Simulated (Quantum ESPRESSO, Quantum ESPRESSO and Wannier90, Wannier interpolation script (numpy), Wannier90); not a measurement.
# Turning the moments of Co

Aim: see how the Hall vector of Co follows the direction of the moments.

Method: PBE, plane waves, spinors with spin–orbit coupling; Wannier interpolation, in Quantum ESPRESSO and Wannier90.

**What experiment says.** Anomalous Hall conductivity: 480 S/cm (counted along the magnetisation); hexagonal cobalt, as quoted in X. Wang, D. Vanderbilt, J. R. Yates and I. Souza, arXiv:0708.0858 (2007), Table II.

Report form: the programs' logs are mostly left out.

### 1. Set-up

The structure is hexagonal, space group P6_3/mmc (No. 194). The conventional cell has a = 2.507 Å, b = 2.507 Å, c = 4.070 Å, α = 90.00°, β = 90.00°, γ = 120.00°. Co has 12 Co at 2.50 to 2.51 Å nearest.

Coordinates:

```cif
data_structure
_symmetry_space_group_name_H-M 'P6_3/mmc'
_symmetry_Int_Tables_number 194
_cell_length_a 2.5074
_cell_length_b 2.5074
_cell_length_c 4.0699
_cell_angle_alpha 90.000
_cell_angle_beta 90.000
_cell_angle_gamma 120.000
_cell_volume 22.16
loop_
_atom_site_label
_atom_site_type_symbol
_atom_site_symmetry_multiplicity
_atom_site_Wyckoff_symbol
_atom_site_fract_x
_atom_site_fract_y
_atom_site_fract_z
_atom_site_occupancy
Co1 Co 2 c 0.33333 0.66667 0.25000 1
```

The cell is taken from the Crystallography Open Database. 

### 2. Self-consistent run, Quantum ESPRESSO

Without spin–orbit coupling the anomalous Hall conductivity of a collinear magnet vanishes, so the run uses two-component states. It also sets the energy scale for the windows of the Wannier step. With the coupling on, the direction of the moments lowers the symmetry and decides which components may be finite.

Starting order: parallel moments, majority spin along (0.00, 0.00, 1.00).

scf.in reads:

```
&control
  calculation = 'scf', prefix = 'w', outdir = './tmp', pseudo_dir = './pseudo'
/
&system
  ibrav = 0, nat = 2, ntyp = 1
  ecutwfc = 82
  occupations = 'smearing', smearing = 'fd', degauss = 0.003675
  nbnd = 55
  noncolin = .true., lspinorb = .true.
  starting_magnetization(1) = 0.159, angle1(1) = 0.0000, angle2(1) = 0.0000
/
&electrons
  conv_thr = 1e-09, mixing_beta = 0.4, mixing_mode = 'plain', electron_maxstep = 100
/
CELL_PARAMETERS angstrom
 2.50740000 0.00000000 0.00000000
 -1.25370000 2.17147210 0.00000000
 0.00000000 0.00000000 4.06990000
ATOMIC_SPECIES
 Co 1.0 Co.upf
ATOMIC_POSITIONS crystal
 Co 0.33333333 0.66666667 0.25000000
 Co 0.66666667 0.33333333 0.75000000
K_POINTS automatic
 10 10 5 0 0 0
```

Run with:

```bash
> OMP_NUM_THREADS=1 mpirun -n 8 pw.x -nk 8 -in scf.in > scf.out
```

Elapsed: 20 s, on 8 MPI ranks of Arm Neoverse V2, shared host.

Numbers from this step:

```
Fermi energy           : 18.73 eV
magnetization          : 0, 0, 3.38 μB
absolute magnetization : 3.73 μB
```

The run ends ferromagnetic, in the typed pattern.

### 3. Non-self-consistent run

This interface needs every point of a uniform mesh, without symmetry, and many empty states for the outer window.

nscf.in reads:

```
&control
  calculation = 'nscf', prefix = 'w', outdir = './tmp', pseudo_dir = './pseudo', verbosity = 'low'
/
&system
  ibrav = 0, nat = 2, ntyp = 1
  ecutwfc = 82
  occupations = 'smearing', smearing = 'fd', degauss = 0.003675
  nbnd = 90
  noncolin = .true., lspinorb = .true.
  starting_magnetization(1) = 0.159, angle1(1) = 0.0000, angle2(1) = 0.0000
  nosym = .true., noinv = .true.
/
&electrons
  conv_thr = 1e-09, mixing_beta = 0.4, mixing_mode = 'plain', electron_maxstep = 100, diago_full_acc = .true.
/
CELL_PARAMETERS angstrom
 2.50740000 0.00000000 0.00000000
 -1.25370000 2.17147210 0.00000000
 0.00000000 0.00000000 4.06990000
ATOMIC_SPECIES
 Co 1.0 Co.upf
ATOMIC_POSITIONS crystal
 Co 0.33333333 0.66666667 0.25000000
 Co 0.66666667 0.33333333 0.75000000
K_POINTS crystal
144
 0.0000000000 0.0000000000 0.0000000000 0.00694444
 0.0000000000 0.0000000000 0.2500000000 0.00694444
 0.0000000000 0.0000000000 0.5000000000 0.00694444
 ... (the rest of the uniform mesh)
```

Run with:

```bash
> OMP_NUM_THREADS=1 mpirun -n 8 pw.x -nk 8 -in nscf.in > nscf.out
```

The job ended after 12 s (8 MPI ranks).

The run ended with an error.

The Davidson solver's overlap matrix lost its positive definiteness, a known stop of this solver when many empty states are asked for; the log doesn't name the cause. The step is repeated with the slower conjugate-gradient solver.

### 4. Non-self-consistent run

The step is run again.

nscf.in: that of step 3 with these lines changed.

```diff
@@ -13,3 +13,3 @@
 &electrons
-  conv_thr = 1e-09, mixing_beta = 0.4, mixing_mode = 'plain', electron_maxstep = 100, diago_full_acc = .true.
+  conv_thr = 1e-09, mixing_beta = 0.4, mixing_mode = 'plain', electron_maxstep = 100, diago_full_acc = .true., diagonalization = 'cg'
 /
```

Elapsed: 3.2 min, on 8 MPI ranks; 25 min of CPU time.

### 5. The interface to Wannier90

Overlaps between neighbouring points give spreads and the position operator; the spin matrices serve the spin current.

pw2wan.in reads:

```
&inputpp
  outdir = './tmp', prefix = 'w', seedname = 'w'
  write_mmn = .true., write_amn = .true., write_spn = .true., spn_formatted = .true.
/
```

Run with:

```bash
> OMP_NUM_THREADS=1 mpirun -n 8 pw2wannier90.x -in pw2wan.in > pw2wannier90.out
```

Wall time 25 s (8 MPI ranks); 3.3 min of CPU time.

### 6. Subspace and localisation

Wannier90 first disentangles the subspace, then fixes the gauge.

w.win reads:

```
num_wann = 36
num_bands = 74
exclude_bands = 1-16
dis_win_max = 65.72
dis_froz_max = 21.73
dis_num_iter = 200
dis_conv_tol = 1e-7
dis_mix_ratio = 0.8
num_iter = 200
conv_tol = 1e-6
conv_window = 4
num_print_cycles = 50
guiding_centres = true
spinors = true
spn_formatted = true
write_u_matrices = true
begin projections
f=0.333333,0.666667,0.250000:s;p;d
f=0.666667,0.333333,0.750000:s;p;d
end projections
begin unit_cell_cart
ang
 2.50740000 0.00000000 0.00000000
 -1.25370000 2.17147210 0.00000000
 0.00000000 0.00000000 4.06990000
end unit_cell_cart
begin atoms_frac
Co 0.33333333 0.66666667 0.25000000
Co 0.66666667 0.33333333 0.75000000
end atoms_frac
mp_grid = 6 6 4
begin kpoints
 0.0000000000 0.0000000000 0.0000000000
 0.0000000000 0.0000000000 0.2500000000
 0.0000000000 0.0000000000 0.5000000000
 ... (the rest of the uniform mesh)
end kpoints
```

Run with:

```bash
> OMP_NUM_THREADS=1 mpirun -n 8 wannier90.x w > wannier90.out
```

Numbers from this step:

| Quantity | Value |
| --- | --- |
| gauge-invariant spread | 20.08 Å² |
| diagonal spread | 0.02484 Å² |
| off-diagonal spread | 5.987 Å² |
| total spread | 26.09 Å² |

### 7. Berry-phase sums

Now the model is summed over the zone. Several meshes show the convergence; the finer ones use the symmetry of the state to skip equivalent points.

A script takes Wannier90's subspace and gauge as they are, with no iterations of its own, and reads the exact spin matrices. Pairs of states closer than 0.02 eV are damped in the spin and orbital sums (the key broadening serves the optics alone). Meshes are rounded to multiples of the Wannier mesh, and the results are averaged over the point group, which imposes its zeros and equalities. The key l_leaves_out drops the listed p shells from the orbital operator. Vectors are given as (σ_yz, σ_zx, σ_xy). The axis is that of the majority spin, which the programs print as a positive magnetization (up less down electrons); the magnetic moment of electrons points against their spin, so papers that count along it give the other sign.

berry.in reads:

```
seed = w
model = wannier90
reduce_mesh = true
fermi_energy = 18.72960
temperature = 300
threads = 8
electrons = 18
moments = 0.000 -0.000 1.770  -0.000 0.000 1.770
meshes = 42 42 28  90 90 60  132 132 88
outer_window = 9.59 65.72
frozen_window = 9.59 21.73
l_leaves_out = 2 5  # p shells of the metals
broadening = 0.05
plane = -0.5 -0.5 -0.0  1 0 0  0 1 0
plane_points = 61
node_window = 0.2
node_mesh = 14
```

Run with:

```bash
> python berry.py berry.in
```

Elapsed: 84 s, on 8 threads; peak memory 0.58 GiB; 8.4 min of CPU time.

The model could not be held against a path, so its sums are not taken as properties.

This step gave:

* least singular value of the projections: 0.2572

### 8. The state with spin–orbit coupling, Quantum ESPRESSO

The moments are set along another axis, and the chain is run anew.

Starting order: parallel moments, majority spin along (0.26, 0.00, 0.97).

scf.in: that of step 2 with these lines changed.

```diff
@@ -9,3 +9,3 @@
   noncolin = .true., lspinorb = .true.
-  starting_magnetization(1) = 0.159, angle1(1) = 0.0000, angle2(1) = 0.0000
+  starting_magnetization(1) = 0.159, angle1(1) = 14.9998, angle2(1) = 0.0000
 /
```

Run with:

```bash
> OMP_NUM_THREADS=1 mpirun -n 8 pw.x -nk 8 -in scf.in > scf.out
```

Run time: 58 s. Hardware: 8 MPI ranks.

This step gave:

* Fermi energy: 18.73 eV
* magnetization: 0.87, 0, 3.26 μB
* absolute magnetization: 3.73 μB

The run ends ferromagnetic, in the typed pattern.

### 9. Wannier90

Wannier90 is run for this member, with up to 200 localisation steps.

w.win is that of step 6.

Run with:

```bash
> OMP_NUM_THREADS=1 mpirun -n 8 wannier90.x w > wannier90.out
```

This step gave:

* gauge-invariant spread: 20.08 Å²
* diagonal spread: 0.02488 Å²
* off-diagonal spread: 5.978 Å²
* total spread: 26.08 Å²

### 10. Interpolation on dense meshes

The same sums are made on Wannier90's model.

berry.in reads:

```
seed = w
model = wannier90
reduce_mesh = true
fermi_energy = 18.72962
temperature = 300
threads = 8
electrons = 18
moments = 0.458 0.000 1.710  0.458 -0.000 1.710
meshes = 30 30 20  60 60 40  90 90 60
outer_window = 9.59 65.72
frozen_window = 9.59 21.73
l_leaves_out = 2 5  # p shells of the metals
broadening = 0.05
plane = -0.5 -0.5 -0.0  1 0 0  0 1 0
plane_points = 61
node_window = 0.2
node_mesh = 14
```

Run with:

```bash
> python berry.py berry.in
```

Wall time 1.8 min (8 threads); peak memory 0.6 GiB; 11 min of CPU time.

The model could not be held against a path, so its sums are not taken as properties.

This step gave:

```
least singular value of the projections : 0.2572
```

### 11. Results

| Quantity | Value |
| --- | --- |
| comparison | none obtained |

What this shows: Fewer than two runs gave values that stand (spin along (0.00, 0.00, 1.00): the model could not be checked on a path, spin along (0.26, 0.00, 0.97): the model could not be checked on a path, spin along (0.50, 0.00, 0.87): the model could not be checked on a path, spin along (0.71, 0.00, 0.71): the model could not be checked on a path, spin along (0.87, 0.00, 0.50): the model could not be checked on a path, spin along (0.97, 0.00, 0.26): the model could not be checked on a path and spin along (1.00, 0.00, 0.00): the model could not be checked on a path), so the series gives no comparison.

[Logs and program files are shortened in this print: banners, set-up blocks, solver, clock and traceback lines can be left out without a mark of their own.]

[Logs are printed without paths, hosts, clocks, repeated set-up lines and the standing remarks that a program may print on its own settings, such as how far it seeks lower states.]

[Hosts, paths, dates, database ids (printed as entryN), source tags and the programs' standing remarks are cut or masked in the printed files.]

[Where a cell is said to come from a database of computed structures, the database is the Materials Project.]

[Lattice constants of own cells that a recipe calls measured were typed without a cited source.]

[This study's Quantum ESPRESSO runs used version 7.5.]
